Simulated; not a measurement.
# Charge state −2 of Sb_F in MgF2 (P4_2/mnm), part 2 of 2

How does the lattice of MgF2 (P4_2/mnm) respond to Sb_F at charge −2, and which states lie at the filling edge? The model is a cell of 72 host atoms with 1 F taken out and 1 Sb put in.

Plane-wave PAW DFT, PBEsol; relaxation and single points of a defect supercell at fixed charge in a uniform background.

So far: Set-up; Relaxing the atoms, PBEsol.

### 3. Levels and charges at this geometry

Level of this step: plane-wave PAW DFT, PBEsol; single point of a charged defect supercell on the structure relaxed with PBEsol; PAW set soft_1.

The relaxed structure is kept and the sampling changed to a 2×2×2 shifted mesh. This run also reports how far each state near the gap is spread.

The sampling is now a 2×2×2 shifted mesh.

Input file qm2.point/input.yaml:

```yaml
crystal:
  checkpoint: "../qm2.relax.run"
  host: checkpoint
total_charge: -2
basis:
  ecutwfc: 420
  xc_grid: 2
hamiltonian:
  xc: pbesol
  pseudopotentials: { kind: paw, paw: { folder: soft_1 }, xc_functional: pbe }
kpoints:
  mp_grid: { grid: [2, 2, 2], shift: [0.5, 0.5, 0.5] }
scf:
  occupations: { method: fermi_dirac, width: 0.01 }
  max_iter: 100
output:
  forces: true
  eigenvalues: true
  charged_corrections:
    epsilon: [2.03, 2.03, 2.06]
    static_epsilon: [5.73, 5.73, 4.84]
    defect_position: [0.401731, 0.598269, 0.5]
  eigenstates: { localisation: true }
  populations: true
checkpoint:
  read: "../qm2.relax.run"
  write: "../qm2.point.run"
  compress: false
  write_wavefunctions: false
  write_every: 100000
```

The run is started by

```bash
dft run input.yaml --threads 4 --pin off --max-ram 15073MiB --backend cpu --events-out ev --progress --plain --runs-dir out
```

Numbers of over 12 decimals in the logs are rounded to 6 here.

The log of the run:

```text
[...]
crystal.checkpoint: the structure is that of <dir>, a `relax` run, at its step 15: its result, under pbesol at a charge of -2 e; 72 atoms read, 0 with a starting moment; crystal.structure_sha256 for this input is
[...]
Crystal: 72 atoms, lattice volume = 791.292 Å³
Basis set: ecut = 420 eV, 15483 PW (Γ), exchange–correlation on 128×128×128 points (8 copies of the dense FFT grid, shifted against one another)
Bands: 365, of which v1, the nominal top of the filled ones, is band 293 counted from 1 (292 counted from 0)
Symmetry: 1 space group operations
[...]
k-points: 4 of 8 (time reversal used)
[...]
Stability of the state it starts from, as read at its close in the unpolarized treatment: not read negative (Ritz values of 1 − χ₀K, real part plus size of imaginary part, from 1.1 to 1.2, by its mixing steps under no symmetry)
[...]
iter 1 solved again at ethr=5.54e-8 eV; its pass at ethr=3.10e-3 eV (dr2=3.24e-4 eV) is discarded
[...]
SCF iter   4: F=-90014.720465 eV  HF=-90014.720465 eV  |F-HF|=8.32e-9  |Δ(HF+E_count)|=   4.77e-7  Δρ=2.43e-6  dr2=3.10e-8  ethr=1.71e-11  ⟨swp⟩=7.0  Hψ=7046  notcnv=0
SCF 1 converged in 4 iterations: F = -90014.720465 eV  dr2 = 3.10e-8
[...]
SCF converged after 4 iterations
Free energy (F): -90014.720465 eV
[...]
Internal energy: -90014.720465 eV  (E = F + TS)
E sigma→0 (E₀):  -90014.720465 eV
Fermi energy:    8.865600 eV
[...]
--- Forces (eV/Å), atoms counted from 1 ---
  atom   1  Mg     0.00221602     0.00207540    -0.00130697
  atom   2  Mg    -0.01326716     0.01075275     0.00044606
  [... 6 atoms left out ...]
  atom   9  F     -0.00248082    -0.00382602     0.00006931
  [... 5 atoms left out ...]
  atom  15  F     -0.00025501    -0.00169606    -0.00116462
  [... 9 atoms left out ...]
  atom  25  Mg    -0.00319881    -0.00506909    -0.00266911
  [... 2 atoms left out ...]
  atom  28  Sb    -0.01111474     0.00977239     0.00251608
  atom  29  F     -0.00310303    -0.00044608    -0.00402526
  [... 4 atoms left out ...]
  atom  34  F     -0.00563195     0.00408898     0.00384676
  atom  35  F      0.00187230     0.00240365     0.00400058
  [... 12 atoms left out ...]
  atom  48  F     -0.00270528     0.00548009    -0.00039847
  [... 13 atoms left out ...]
  atom  62  Mg     0.00464441    -0.00529841     0.00050377
  [... 5 atoms left out ...]
  atom  68  Mg     0.00839947    -0.00737427     0.00306432
  [... 4 atoms left out ...]
  max |Σ_I F_I| component: 4.41e-5 eV/Å
[...]
F Makov-Payne    = n/a  (the rows are of the electrons' constant alone; dft place-levels tells what screens the charge)
[...]
--- Band table (eV) ---
[...]
[... further k-points left out ...]
--- Löwdin populations: 72 sites ---
  site symbol       q [e]
     0     Mg      8.3513
     1     Mg      8.3497
  [... 6 atoms left out ...]
     8      F      7.7805
  [... 5 atoms left out ...]
    14      F      7.7805
  [... 9 atoms left out ...]
    24     Mg      8.4660
  [... 2 atoms left out ...]
    27     Sb     16.7963
    28      F      7.7822
  [... 4 atoms left out ...]
    33      F      7.7833
    34      F      7.7822
  [... 12 atoms left out ...]
    47      F      7.7825
  [... 13 atoms left out ...]
    61     Mg      8.4514
  [... 5 atoms left out ...]
    67     Mg      8.4513
  [... 4 atoms left out ...]
  spilling = 0.004537 (of n_electrons = 586.000000)
```

Run time: 66 s. Hardware: 4 threads of Intel Xeon Platinum 8175M at 2.50GHz (Skylake/Cascade Lake), shared host; peak memory 5 GiB; 4 min of CPU time.

In the SCF lines HF is the Harris–Foulkes energy and dr2 the Hartree energy of the density residual, in eV; the loop may stop once dr2 is under the threshold and the program's other checks hold. Hψ counts applications of the Hamiltonian.

Under PBEsol at a 2×2×2 shifted mesh the largest force component on this structure is 0.01 eV/Å.

From eigenstates.tsv, first k-point; energies on the run's zero. The participation number counts the atoms that a state is spread over, of 72; bands count from 0.

```csv
spin,band,energy (eV),occupation,participation,largest share on,share
both,287,2.946,2.00,4.4,F27,0.35
both,288,3.188,2.00,4.1,F27,0.34
both,289,3.270,2.00,4.3,F33,0.33
both,290,6.850,2.00,4.1,Sb28,0.46
both,291,7.017,2.00,4.4,Sb28,0.45
both,292,7.498,2.00,3.8,Sb28,0.50
both,293,10.249,0.00,65.5,Sb28,0.03
both,294,11.340,0.00,51.3,F12,0.04
both,295,11.423,0.00,57.1,F64,0.03
both,296,11.573,0.00,56.9,F51,0.04
both,297,12.095,0.00,42.6,Sb28,0.06
```

Under PBEsol at the first k-point of a 2×2×2 shifted mesh, the highest filled state is spread over 4 of 72 atoms, and the lowest empty one, 2.75 eV above it, is spread over 66 of 72 atoms.

Valence electrons by atom (Löwdin), nearest atoms first, with the excess over far atoms of the same element, which can also hold differences between inequivalent host sites (the log counts sites from 0):

```csv
atom,distance from the centre (Å),electrons,excess
Sb28,1.12,16.796,-
Mg68,2.09,8.451,0.100
Mg62,2.10,8.451,0.100
Mg25,2.52,8.466,0.115
F48,2.70,7.783,0.003
F15,2.82,7.781,0.001
F9,2.83,7.781,0.001
F35,3.12,7.782,0.003
```

### 4. Outcome

* charge: −2
* total moment: none, the run has no spin polarisation
* energy gained in the first finished relaxation of this state as set up: 12.58 eV, from the randomly displaced start
* largest displacement from the ideal sites: 1.12 Å
* neighbours of Sb28: Mg 2.58, Mg 2.67, Mg 2.68, Mg 2.86, F 3.00, F 3.00, F 3.00, Mg 3.02, Mg 3.03 Å
* move of Sb28 off its site: 1.12 Å
* highest filled state at the first k-point: spread over 4 of 72 atoms
* lowest empty state at the first k-point: 2.75 eV above it, spread over 66 of 72 atoms

What this shows: At charge −2 the cell relaxes by 12.58 eV from its start (a figure that depends in part on that start) in its first finished relaxation; after the last one (PBEsol) atoms stand up to 1.12 Å from the ideal sites; at the first k-point the highest filled state is spread over 4 of 72 atoms and the lowest empty one lies 2.75 eV above it. The energy fell by 12.582 eV from the randomly displaced start; against the sites as typed, Sb28 ends farthest off, by 1.12 Å, once the mean shift is taken out. Sb28 ends 1.12 Å from where it was put, so the defect's name tells the start alone. Keep in mind: PBEsol makes the gap too small and tends to spread out bound carriers; spin–orbit coupling, which can matter with heavy atoms, is left out.

[Logs are printed without paths, hosts, clocks, repeated set-up lines and the standing remarks that a program may print on its own settings, such as how far it seeks lower states.]

[Hosts, paths, dates, database ids (printed as entryN), source tags and the programs' standing remarks are cut or masked in the printed files.]

[A defect's name tells the site on which it was built; relaxed atoms can leave that site.]

[For some hosts the program warned that the k-mesh of the response run may be too coarse for force constants and the static dielectric constant; such warnings are not shown here.]
